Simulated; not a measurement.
**Lattice dynamics of CaMoO4 (powellite, I4_1/a)**

Symmetry: I4_1/a, No. 88, tetragonal system. Conventional cell: a = 5.204 Å, b = 5.204 Å, c = 11.306 Å, α = 90.00°, β = 90.00°, γ = 90.00°. Ca has 8 O at 2.42 to 2.45 Å nearest. Nearest to Mo lie 4 O at 1.78 Å. Nearest to O lie 1 Mo at 1.78 Å and 2 Ca at 2.42 to 2.45 Å. Farther neighbours and most contacts between anions are not listed.

```
Ca Mo O
1.0
    -2.60225    2.60225    5.65311
     2.60225   -2.60225    5.65311
     2.60225    2.60225   -5.65311
Ca Mo O
2 2 8
Cartesian
  0.0000 2.6022 2.8266
  0.0000 0.0000 0.0000
  2.6022 0.0000 2.8266
  0.0000 0.0000 5.6531
  3.3928 1.2650 3.7940
  1.3372 3.3928 0.9674
  1.8117 -1.2650 3.7940
  1.2650 -0.7906 6.6205
  1.8117 1.3372 -0.9674
  3.8673 -0.7906 1.8591
  0.7906 1.2650 4.6857
  1.3372 0.7906 1.8591
```

| Quantity | Value |
| --- | --- |
| method | DFT PBEsol, scalar-relativistic, plane waves, PAW; PAW set soft_1 |
| program | unnamed code |
| settings of one run | cutoff 420 eV, 6×6×6 k-mesh, fixed occupations, PAW set soft 1 |
| cost | 3 runs, 11 min in all on 4 threads of Arm Neoverse V1, shared host (the runs of this entry) |
| notes | The PAW files were made for PBE and serve the other functionals too. With the macroscopic field of the longitudinal modes the top of the zone-centre spectrum lies at 900 cm⁻¹, against 878 cm⁻¹ without it. These are harmonic frequencies at zero temperature: anharmonic shifts, linewidths and thermal expansion are left out. |
| space group after relaxation (within 0.01 Å) | I4_1/a |
| volume per atom | 12.8 Å³ |
| gap on the k-mesh | 3.38 eV |
| highest optical mode at the zone centre (no LO-TO term) | 878 cm⁻¹ |
| top of the zone-centre spectrum with the field | 900 cm⁻¹ |
| lowest optical zone-centre mode | 105 cm⁻¹ |
| mean high-frequency dielectric constant | 4.08 |
| mean static dielectric constant | 12.0 |
| largest Born charge (third of the trace) | 4.51 e |
| imaginary modes at Γ (the only wavevector solved) | none |

The structure is stable against zone-centre distortions, since no mode there is imaginary; other wavevectors were not solved, so zone-boundary instabilities are untested. Without the field, the optical modes at Γ span 105 to 878 cm⁻¹.

[Logs are printed without paths, hosts, clocks, repeated set-up lines and the standing remarks that a program may print on its own settings, such as how far it seeks lower states.]

[Hosts, paths, dates, database ids (printed as entryN), source tags and the programs' standing remarks are cut or masked in the printed files.]
